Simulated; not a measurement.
**The substitutional impurity Pt_Zn in ZnO (P6_3mc) at charge +1**

One charge state (+1) of a substitutional impurity in ZnO (P6_3mc), run in a cell of 72 host atoms with 1 Zn taken out and 1 Pt put in.

Method: plane-wave PAW DFT, r2SCAN; relaxation and single points of a defect supercell at fixed charge in a uniform background.

### Step 1. The starting structure

The cell holds 72 atoms: 35 Zn, 36 O and 1 Pt. Cell: a = 9.705 Å, b = 9.705 Å, c = 10.424 Å, α = 90.0°, β = 90.0°, γ = 120.0°. It derives from ZnO (space group P6_3mc). Nearest the centre at fractional (0.444, 0.556, 0.500): Pt38 at 0.00 Å, O11 at 1.97 Å, O43 at 1.97 Å, O35 at 1.97 Å, O40 at 1.98 Å, Zn9 at 3.21 Å, Zn41 at 3.21 Å, Zn13 at 3.21 Å. The cell carries charge +1.

The host's dielectric constants go in as inputs: (5.30, 5.30, 5.34) for the electrons alone, (10.07, 10.07, 10.93) with the ions, from a response run on this crystal (DFPT, PBEsol) at that run's own cell.

The cell's shortest repeat is 9.7 Å.

The total moment is held at 1 μB.

### Step 2. Geometry, r2SCAN

Each atom starts 0.05 Å or so off its site in a random direction: a symmetric start keeps its symmetry, and would miss off-centre moves and Jahn–Teller distortions. Forces are taken at one point at (¼, ¼, ¼). The cell holds 1 electron fewer than the neutral one, with a uniform background that keeps it neutral on the whole. The electron count is odd, so at least one spin is unpaired; this run locks the moment at 1 μB.

qp1_M1.relax/input.yaml reads:

```yaml
crystal:
  lattice:
    - [9.70468648, 0.0, 0.0]
    - [-4.85234324, 8.40450503, 0.0]
    - [0.0, 0.0, 10.424417]
  atoms:
    - { symbol: Zn, position: [0.22222222, 0.11111111, 0.25020876] }
    - { symbol: Zn, position: [0.11111111, 0.22222222, 0.00020876] }
    - { symbol: O, position: [0.22222222, 0.11111111, 0.43994624] }
    - { symbol: O, position: [0.11111111, 0.22222222, 0.18994624] }
    - { symbol: Zn, position: [0.22222222, 0.11111111, 0.75020876] }
    - { symbol: Zn, position: [0.11111111, 0.22222222, 0.50020876] }
    - { symbol: O, position: [0.22222222, 0.11111111, 0.93994624] }
    - { symbol: O, position: [0.11111111, 0.22222222, 0.68994624] }
    - { symbol: Zn, position: [0.22222222, 0.44444444, 0.25020876] }
    - { symbol: Zn, position: [0.11111111, 0.55555556, 0.00020876] }
    - { symbol: O, position: [0.22222222, 0.44444444, 0.43994624] }
    - { symbol: O, position: [0.11111111, 0.55555556, 0.18994624] }
    - { symbol: Zn, position: [0.22222222, 0.44444444, 0.75020876] }
    - { symbol: Zn, position: [0.11111111, 0.55555556, 0.50020876] }
    - { symbol: O, position: [0.22222222, 0.44444444, 0.93994624] }
    - { symbol: O, position: [0.11111111, 0.55555556, 0.68994624] }
    - { symbol: Zn, position: [0.22222222, 0.77777778, 0.25020876] }
    - { symbol: Zn, position: [0.11111111, 0.88888889, 0.00020876] }
    - { symbol: O, position: [0.22222222, 0.77777778, 0.43994624] }
    - { symbol: O, position: [0.11111111, 0.88888889, 0.18994624] }
    - { symbol: Zn, position: [0.22222222, 0.77777778, 0.75020876] }
    - { symbol: Zn, position: [0.11111111, 0.88888889, 0.50020876] }
    - { symbol: O, position: [0.22222222, 0.77777778, 0.93994624] }
    - { symbol: O, position: [0.11111111, 0.88888889, 0.68994624] }
    - { symbol: Zn, position: [0.55555556, 0.11111111, 0.25020876] }
    - { symbol: Zn, position: [0.44444444, 0.22222222, 0.00020876] }
    - { symbol: O, position: [0.55555556, 0.11111111, 0.43994624] }
    - { symbol: O, position: [0.44444444, 0.22222222, 0.18994624] }
    - { symbol: Zn, position: [0.55555556, 0.11111111, 0.75020876] }
    - { symbol: Zn, position: [0.44444444, 0.22222222, 0.50020876] }
    - { symbol: O, position: [0.55555556, 0.11111111, 0.93994624] }
    - { symbol: O, position: [0.44444444, 0.22222222, 0.68994624] }
    - { symbol: Zn, position: [0.55555556, 0.44444444, 0.25020876] }
    - { symbol: Zn, position: [0.44444444, 0.55555556, 0.00020876] }
    - { symbol: O, position: [0.55555556, 0.44444444, 0.43994624] }
    - { symbol: O, position: [0.44444444, 0.55555556, 0.18994624] }
    - { symbol: Zn, position: [0.55555556, 0.44444444, 0.75020876] }
    - { symbol: Pt, position: [0.44444444, 0.55555556, 0.50020876] }
    - { symbol: O, position: [0.55555556, 0.44444444, 0.93994624] }
    - { symbol: O, position: [0.44444444, 0.55555556, 0.68994624] }
    - { symbol: Zn, position: [0.55555556, 0.77777778, 0.25020876] }
    - { symbol: Zn, position: [0.44444444, 0.88888889, 0.00020876] }
    - { symbol: O, position: [0.55555556, 0.77777778, 0.43994624] }
    - { symbol: O, position: [0.44444444, 0.88888889, 0.18994624] }
    - { symbol: Zn, position: [0.55555556, 0.77777778, 0.75020876] }
    - { symbol: Zn, position: [0.44444444, 0.88888889, 0.50020876] }
    - { symbol: O, position: [0.55555556, 0.77777778, 0.93994624] }
    - { symbol: O, position: [0.44444444, 0.88888889, 0.68994624] }
    - { symbol: Zn, position: [0.88888889, 0.11111111, 0.25020876] }
    - { symbol: Zn, position: [0.77777778, 0.22222222, 0.00020876] }
    - { symbol: O, position: [0.88888889, 0.11111111, 0.43994624] }
    - { symbol: O, position: [0.77777778, 0.22222222, 0.18994624] }
    - { symbol: Zn, position: [0.88888889, 0.11111111, 0.75020876] }
    - { symbol: Zn, position: [0.77777778, 0.22222222, 0.50020876] }
    - { symbol: O, position: [0.88888889, 0.11111111, 0.93994624] }
    - { symbol: O, position: [0.77777778, 0.22222222, 0.68994624] }
    - { symbol: Zn, position: [0.88888889, 0.44444444, 0.25020876] }
    - { symbol: Zn, position: [0.77777778, 0.55555556, 0.00020876] }
    - { symbol: O, position: [0.88888889, 0.44444444, 0.43994624] }
    - { symbol: O, position: [0.77777778, 0.55555556, 0.18994624] }
    - { symbol: Zn, position: [0.88888889, 0.44444444, 0.75020876] }
    - { symbol: Zn, position: [0.77777778, 0.55555556, 0.50020876] }
    - { symbol: O, position: [0.88888889, 0.44444444, 0.93994624] }
    - { symbol: O, position: [0.77777778, 0.55555556, 0.68994624] }
    - { symbol: Zn, position: [0.88888889, 0.77777778, 0.25020876] }
    - { symbol: Zn, position: [0.77777778, 0.88888889, 0.00020876] }
    - { symbol: O, position: [0.88888889, 0.77777778, 0.43994624] }
    - { symbol: O, position: [0.77777778, 0.88888889, 0.18994624] }
    - { symbol: Zn, position: [0.88888889, 0.77777778, 0.75020876] }
    - { symbol: Zn, position: [0.77777778, 0.88888889, 0.50020876] }
    - { symbol: O, position: [0.88888889, 0.77777778, 0.93994624] }
    - { symbol: O, position: [0.77777778, 0.88888889, 0.68994624] }
  host:
    repeats: [3, 3, 2]
    atoms:
      - { symbol: Zn, position: [0.66666667, 0.33333333, 0.50041752] }
      - { symbol: Zn, position: [0.33333333, 0.66666667, 0.00041752] }
      - { symbol: O, position: [0.66666667, 0.33333333, 0.87989248] }
      - { symbol: O, position: [0.33333333, 0.66666667, 0.37989248] }
total_charge: 1
basis:
  ecutwfc: 500
  xc_grid: 2
hamiltonian:
  xc: r2scan
  pseudopotentials: { kind: paw, paw: { folder: soft_1 } }
kpoints:
  mp_grid: { grid: [1, 1, 1], shift: [0.25, 0.25, 0.25] }
magnetization:
  spin_polarized: true
  initial_magnetization: 1
  spin_locking: { lock_magnetization: hard }
scf:
  occupations: { method: fixed }
  max_iter: 80
output:
  forces: true
  charged_corrections:
    epsilon: [5.3, 5.3, 5.34]
    static_epsilon: [10.07, 10.07, 10.93]
    defect_position: [0.444444, 0.555556, 0.500209]
relax:
  f_tol: 0.02
  max_steps: 80
  random_displacement: { amplitude: 0.05, seed: 2291 }
checkpoint:
  write: "../qp1_M1.relax.run"
  compress: false
  write_wavefunctions: true
  write_every: 100000
```

Launch:

```
dft run input.yaml --threads 4 --pin off --max-ram 15073MiB --backend cpu --events-out ev --progress --plain --runs-dir out
```

Numbers of over 12 decimals in the logs are rounded to 6 here.

The program printed:

```text
[... repeated set-up lines and file paths are left out, and long positions are rounded to six places ...]
Warning: This run holds its total moment fixed (magnetization.spin_locking.lock_magnetization: hard) and mixes its density by anderson or broyden (scf.mixing.algorithm, typed or taken by auto). [...]
Engine: dft, aarch64-unknown-linux-gnu
Pseudopotentials: kind: paw
Pseudopotential: Zn, paw, valence charge 12, recommended cutoff 500 eV (meta_gga), soft_1/Zn.paw
Pseudopotential: O, paw, valence charge 6, recommended cutoff 500 eV (meta_gga), soft_1/O.paw
Pseudopotential: Pt, paw, valence charge 18, recommended cutoff 500 eV (meta_gga), soft_1/Pt.paw
Functional definition: r2SCAN
  parameter k0 = 0.174
  parameter k1 = 0.065
  parameter a1 = 4.9479
  exchange = r2scan_x(k0 = k0, k1 = k1, a1 = a1)
  correlation = r2scan_c
Crystal: 72 atoms, lattice volume = 850.248 Å³
Basis set: ecut = 500 eV, 21561 PW (Γ), exchange–correlation on 144×144×160 points (8 copies of the dense FFT grid, shifted against one another)
Bands: 399, of which v1, the nominal top of the filled ones, is band 327 counted from 1 (326 counted from 0)
Symmetry: 1 space group operations
k-points: 1
Non-local potential: Zn, projectors of the file, l = 0: 2, l = 1: 2, l = 2: 3, l = 3: 1
Non-local potential: O, projectors of the file, l = 0: 2, l = 1: 2, l = 2: 1
Non-local potential: Pt, projectors of the file, l = 0: 3, l = 1: 2, l = 2: 2, l = 3: 1
PAW form: soft (Blöchl's): semilocal exchange-correlation on the pseudo side does not see the compensation charge
PAW frozen core: Zn, regenerated for the run's functional (the file was generated under x = pbe(κ = 0.804, μ = 0.219515), c = pbe(β = 0.066725))
PAW frozen core: O, regenerated for the run's functional (the file was generated under x = pbe(κ = 0.804, μ = 0.219515), c = pbe(β = 0.066725))
PAW frozen core: Pt, regenerated for the run's functional (the file was generated under x = pbe(κ = 0.804, μ = 0.219515), c = pbe(β = 0.066725))
PAW one-centre angular grid: Zn, 590 points (default); XC on 160 Gauss nodes
PAW one-centre angular grid: O, 302 points (default); XC on 160 Gauss nodes
PAW one-centre angular grid: Pt, 590 points (default); XC on 160 Gauss nodes
Initial density: superposition of atomic densities (chi_scale 0.1, normalization cell, long waves kept (reshape's long-wave potential 0.47 eV rms))
Starting moments: Σ|m| = 1 μB on 72 of 72 sites
Initial wavefunctions: pseudopotential atomic-orbital guess
Functional: x = r2scan, c = r2scan; τ floored in thin density (d = 2e-4 eV/Å³)
SCF iter   1: F=—  HF=-149471.309761 eV  |F-HF|=—  |Δ(HF+E_count)|=         —  Δρ=8.35e-2 (↑8.15e-2 ↓8.35e-2)  dr2=4.35e2  dr2_τ=3.31e0  dr2_m=1.55e-2  M=1.000 μB ∫|m|=1.002 μB  β_m=1.20  ethr=3.10e-3  ⟨swp⟩=5.0  Hψ=3556  notcnv=0  defer=140
preconditioner: auto → Resta (q_TF=auto, 2.611 Å⁻¹)  ε∞=5.7  [insulator: Δε(μ)=0.256 eV  Ē_g=14.982 eV  n_scr=242 (ndim 8)  ℏωp=32.3 eV  f_vac=0.000  ε∞_Penn≈5.7]
spin=Collinear: Resta preconditioning applied to the charge; magnetization (m = ρ↑ − ρ↓) channel mixes plain (no charge-response kernel on spin).
SCF iter   2: F=—  HF=-149436.594985 eV  |F-HF|=—  |Δ(HF+E_count)|=    3.47e1  Δρ=4.09e-2 (↑4.09e-2 ↓3.88e-2)  dr2=4.13e1  dr2_τ=4.60e0  dr2_m=1.61e-1  M=1.000 μB ∫|m|=1.076 μB  β_m=1.20  ethr=3.10e-3  ⟨swp⟩=4.0  Hψ=2113  notcnv=0  defer=141  κ⁻¹=1.0e0(r=1)
SCF iter   3: F=—  HF=-149432.639360 eV  |F-HF|=—  |Δ(HF+E_count)|=    3.96e0  Δρ=2.55e-2 (↑2.55e-2 ↓2.50e-2)  dr2=1.50e1  dr2_τ=8.97e-2  dr2_m=5.69e-2  M=1.000 μB ∫|m|=1.251 μB  β_m=1.20  ethr=3.10e-3  ⟨swp⟩=2.5  Hψ=1528  notcnv=0  defer=141  κ⁻¹=1.5e-2(r=2)
SCF iter   4: F=—  HF=-149430.675059 eV  |F-HF|=—  |Δ(HF+E_count)|=    1.96e0  Δρ=1.13e-2 (↑1.13e-2 ↓1.11e-2)  dr2=3.12e0  dr2_τ=4.74e-2  dr2_m=1.79e-1  M=1.000 μB ∫|m|=2.010 μB  β_m=1.20  ethr=2.30e-3  ⟨swp⟩=3.0  Hψ=1530  notcnv=0  defer=141  κ⁻¹=4.0e-3(r=3)
SCF iter   5: F=—  HF=-149430.750148 eV  |F-HF|=—  |Δ(HF+E_count)|=   7.51e-2  Δρ=6.57e-3 (↑6.57e-3 ↓6.33e-3)  dr2=1.25e0  dr2_τ=1.27e-2  dr2_m=2.04e-2  M=1.000 μB ∫|m|=2.200 μB  β_m=1.20  ethr=4.78e-4  ⟨swp⟩=3.0  Hψ=1328  notcnv=0  defer=141  κ⁻¹=1.3e-3(r=4)
SCF iter   6: F=—  HF=-149430.983684 eV  |F-HF|=—  |Δ(HF+E_count)|=   2.34e-1  Δρ=4.00e-3 (↑4.00e-3 ↓3.92e-3)  dr2=3.74e-1  dr2_τ=4.32e-3  dr2_m=2.81e-3  M=1.000 μB ∫|m|=2.168 μB  β_m=1.20  ethr=1.91e-4  ⟨swp⟩=3.0  Hψ=1532  notcnv=0  defer=141  κ⁻¹=3.9e-4(r=5)
SCF iter   7: F=—  HF=-149431.168298 eV  |F-HF|=—  |Δ(HF+E_count)|=   1.85e-1  Δρ=2.71e-3 (↑2.71e-3 ↓2.68e-3)  dr2=1.36e-1  dr2_τ=1.14e-3  dr2_m=2.10e-4  M=1.000 μB ∫|m|=2.166 μB  β_m=1.20  ethr=5.72e-5  ⟨swp⟩=3.0  Hψ=1328  notcnv=0  defer=141  κ⁻¹=5.0e-5(r=6)
SCF iter   8: F=—  HF=-149431.246831 eV  |F-HF|=—  |Δ(HF+E_count)|=   7.85e-2  Δρ=1.14e-3 (↑1.14e-3 ↓1.13e-3)  dr2=2.92e-2  dr2_τ=2.99e-4  dr2_m=4.48e-4  M=1.000 μB ∫|m|=2.175 μB  β_m=1.20  ethr=2.09e-5  ⟨swp⟩=2.0  Hψ=1525  notcnv=0  defer=141  κ⁻¹=1.3e-5(r=7)
SCF iter   9: F=—  HF=-149431.241788 eV  |F-HF|=—  |Δ(HF+E_count)|=   5.04e-3  Δρ=5.35e-4 (↑5.35e-4 ↓5.34e-4)  dr2=7.31e-3  dr2_τ=1.03e-4  dr2_m=6.57e-5  M=1.000 μB ∫|m|=2.180 μB  β_m=1.20  ethr=4.47e-6  ⟨swp⟩=2.0  Hψ=1321  notcnv=0  defer=141  κ⁻¹=4.3e-6(r=8)
[...]
relax step  14: F+E_penalty+E_count = -149433.13384500 eV  Δ(F+E_penalty+E_count) = -9.204e-5 eV  max|allowed force component| = 8.863e-3 eV/Å  Δτ_max = 0.0046 Å  (8 SCF iters, accepted)
NSCF: frozen V_eff on 1 k-points
the band table was solved once a step of the walk had ended and its energy, with any forces and stress, was formed, with the checks that follow a solve (3115 applications of the Hamiltonian). They found nothing against the state; [...]
iter 1 solved again at ethr=7.57e-12 eV; its pass at ethr=3.10e-3 eV (dr2=4.95e-8 eV) is discarded
SCF iter   1: F=—  HF=-149433.133845 eV  |F-HF|=—  |Δ(HF+E_count)|=         —  Δρ=1.50e-6 (↑1.27e-6 ↓1.50e-6)  dr2=4.95e-8  dr2_τ=6.74e-10  dr2_m=1.50e-9  M=1.000 μB ∫|m|=2.025 μB  β_m=1.20  ethr=7.57e-12  ⟨swp⟩=1.0  Hψ=2214  notcnv=0
SCF iter   2: F=-149433.133845 eV  HF=-149433.133845 eV  |F-HF|=2.79e-9  |Δ(HF+E_count)|=   8.35e-9  Δρ=1.04e-6 (↑9.87e-7 ↓1.04e-6)  dr2=3.16e-8  dr2_τ=2.71e-10  dr2_m=3.13e-10  M=1.000 μB ∫|m|=2.025 μB  ethr=7.57e-12  ⟨swp⟩=3.0  Hψ=2112  notcnv=0
SCF 15 converged in 2 iterations: F = -149433.133845 eV  dr2 = 3.16e-8
NSCF: frozen V_eff on 1 k-points
the band table was solved once a step of the walk had ended and its energy, with any forces and stress, was formed, with the checks that follow a solve (2244 applications of the Hamiltonian). They found nothing against the state; [...]
SCF converged after 2 iterations
Stability not checked: this state was not tested for a lower state beside it, because the mixer in use, unlike msr1, does not test its closes by its own steps (another_mixer; see scf.mixing.algorithm and scf.lower_state_search)
Magnetization: 1.0000 μB (327.0000 up, 326.0000 down)
Absolute magnetization: 2.1001 μB (∫|ρ↑−ρ↓|, with the PAW one-centre terms)
Spin contamination: 0.6422 ħ² per cell (⟨S²⟩ above its minimum at these occupations)
Per-site moments (μB) at R_I (Å): [(0.000366569, 0.808987), (0.000464856, 0.811760), (0.00833091, 0.805393), [... 69 left out ...]
Free energy (F): -149433.133845 eV
Harris-Foulkes:  -149433.133845 eV  (|F-HF|=2.79e-9)
Internal energy: -149433.133845 eV  (E = F + TS)
E sigma→0 (E₀):  -149433.133845 eV
Fermi energy:    7.311883 (↑ 7.136155, ↓ 7.311883) eV
--- Per-component energies (eV) ---
  E_band       = 540.314258
  E_kinetic    = 11774.396811
  E_local      = -80021.353619  (includes V_loc(G=0)·N_el)
  E_nonlocal   = 31179.091716
  E_hartree    = 30165.433317
  E_xc         = -5184.969070
  E_vxc        = -5719.215935  (∫ρ·V_xc dr)
  E_paw        = -82588.685806  (= ΣΔE_a)
  E_vpaw       = -17342.740365  (= ΣTr[D̂ρ^β])
  E_aug_tail   = 0.012340  (compensation charges beyond the density's cutoff)
  E_vtau       = 339.257062  (kinetic-family band-sum trace: ∫τ·v_τ [+ j·A + Jᵃ·Aᵃ] dr)
  E_ewald      = -54749.286446
  E_core_change = -7.773088  (= ΣΔE_core)
  E_smearing   = -0.000000  (= −TS)
  E_closure    = 0.000000  (closes the sum)
  E_deformation_potential = 14.365924  (in the stress; not in F)
  Σ components = -149433.133845   (vs F -149433.133845, Δ=0.00e0)
--- Forces (eV/Å), atoms counted from 1 ---
  atom   1  Zn     0.00104338    -0.00081808     0.00020699
  atom   2  Zn     0.00034442    -0.00138396    -0.00057479
  [... 6 atoms left out ...]
  atom   9  Zn     0.00041689    -0.00061615     0.00011183
  [... 1 atom left out ...]
  atom  11  O     -0.00054481    -0.00178814    -0.00260316
  [... 1 atom left out ...]
  atom  13  Zn    -0.00033276    -0.00070444     0.00118976
  [... 19 atoms left out ...]
  atom  33  Zn    -0.00050791     0.00015230    -0.00213209
  [... 1 atom left out ...]
  atom  35  O      0.00238283    -0.00141830     0.00055476
  [... 2 atoms left out ...]
  atom  38  Pt    -0.00114123    -0.00064650     0.00891377
  [... 1 atom left out ...]
  atom  40  O      0.00209837    -0.00044645    -0.00427068
  atom  41  Zn     0.00005983     0.00001681    -0.00262328
  [... 1 atom left out ...]
  atom  43  O     -0.00053880    -0.00065413     0.00086794
  [... 1 atom left out ...]
  atom  45  Zn     0.00064405     0.00092098     0.00134935
  [... 27 atoms left out ...]
  max |Σ_I F_I| component: 6.51e-3 eV/Å
--- Charged-cell corrections in eV (Makov–Payne, q = +1.000 e, ε = [10.070, 10.070, 10.930]) ---
  F (periodic)     = -149433.133845  (uncorrected; the corrections below are reported, never added to it)
  E_corr1          = +0.209311  (monopole, q²α_M/2ε̄L, of the cell on which ε is isotropic)
  F Makov-Payne    = -149432.924534  (F + E_corr1; no measured alignment; for a localised charge, not one spread in a band: unchecked)
  no potential alignment in this run, which stands beside a crystal: run the host's input off dft write-host-input, and read the two finished runs by dft place-levels (neither reads a slab, a wire or a sheet, whose cell leaves a vacuum)
--- Band table (eV) ---
  k-point 0 ↑: bands = ["-93.4817", "-47.4346", "-47.0023", "-46.7466", [... 391 left out ...] "17.8108", "18.0215", "18.0713", "18.1046"]
  k-point 0 ↓: bands = ["-93.0856", "-46.9189", "-46.6751", "-46.1144", [... 391 left out ...] "17.8199", "18.0287", "18.0730", "18.1081"]
--- Relaxed structure (14 steps of the walk, 13 accepted, 0 SCFs on fresh bases) ---
  F+E_penalty+E_count = -149433.13384500 eV   max|allowed force component| = 8.863e-3 eV/Å
  atoms:
    - { symbol: Zn, position: [0.224209, 0.111886, 0.248655] }
    - { symbol: Zn, position: [0.109064, 0.222025, 0.003196] }
    [... 6 atoms left out ...]
    - { symbol: Zn, position: [0.225626, 0.446212, 0.252676] }
    [... 1 atom left out ...]
    - { symbol: O, position: [0.224741, 0.446932, 0.448831] }
    [... 1 atom left out ...]
    - { symbol: Zn, position: [0.203692, 0.439460, 0.755726] }
    [... 19 atoms left out ...]
    - { symbol: Zn, position: [0.561652, 0.443413, 0.228912] }
    [... 1 atom left out ...]
    - { symbol: O, position: [0.576544, 0.434844, 0.419504] }
    [... 2 atoms left out ...]
    - { symbol: Pt, position: [0.455309, 0.517680, 0.510868] }
    [... 1 atom left out ...]
    - { symbol: O, position: [0.427642, 0.561018, 0.696640] }
    - { symbol: Zn, position: [0.556270, 0.774204, 0.250849] }
    [... 1 atom left out ...]
    - { symbol: O, position: [0.556906, 0.769597, 0.441719] }
    [... 1 atom left out ...]
    - { symbol: Zn, position: [0.555904, 0.787122, 0.751895] }
    [... 27 atoms left out ...]
```

It took 21 min on 4 threads of Arm Neoverse V1, shared host; peak memory 5.1 GiB; 83 min of CPU time.

Relaxation path:

```csv
step,energy less that of the first step (eV),largest force component (eV/Å)
1,0.0000,2.4057
2,-1.3125,0.6982
3,-1.8010,0.4973
4,-1.8103,0.4459
5,-1.8273,0.2312
6,-1.8267,0.3516
7,-1.8530,0.0938
8,-1.8655,0.1270
9,-1.8731,0.2171
10,-1.8824,0.1362
11,-1.8857,0.0790
12,-1.8873,0.0414
13,-1.8878,0.0218
14,-1.8879,0.0089
```

Relaxation step 6 was tried and not accepted.

The atoms that moved most (Å, from the sites as typed, ahead of the random displacement, the mean shift of all atoms taken out):

```csv
atom,dx,dy,dz,length
Pt38,0.286,-0.316,0.113,0.441
O35,0.247,-0.079,-0.211,0.334
Zn33,0.061,-0.007,-0.220,0.228
O40,-0.193,0.048,0.072,0.211
Zn13,-0.159,-0.040,0.060,0.174
Zn62,0.118,0.057,-0.007,0.131
Zn30,0.057,-0.083,-0.016,0.101
O11,0.009,0.023,0.095,0.098
```

The largest force component ends at 0.0089 eV/Å, within the tolerance of 0.02 eV/Å. The energy fell by 1.89 eV, counted from the randomly displaced start.

Neighbours of Pt38 at the end:

```csv
atom,distance (Å)
O35,1.971
O40,2.028
O11,2.088
O43,2.249
Zn37,2.881
Zn30,2.922
Zn62,3.092
Zn6,3.169
```

[end of part 1 of 2]

[Logs are printed without paths, hosts, clocks, repeated set-up lines and the standing remarks that a program may print on its own settings, such as how far it seeks lower states.]

[Hosts, paths, dates, database ids (printed as entryN), source tags and the programs' standing remarks are cut or masked in the printed files.]

[A defect's name tells the site on which it was built; relaxed atoms can leave that site.]

[For some hosts the program warned that the k-mesh of the response run may be too coarse for force constants and the static dielectric constant; such warnings are not shown here.]
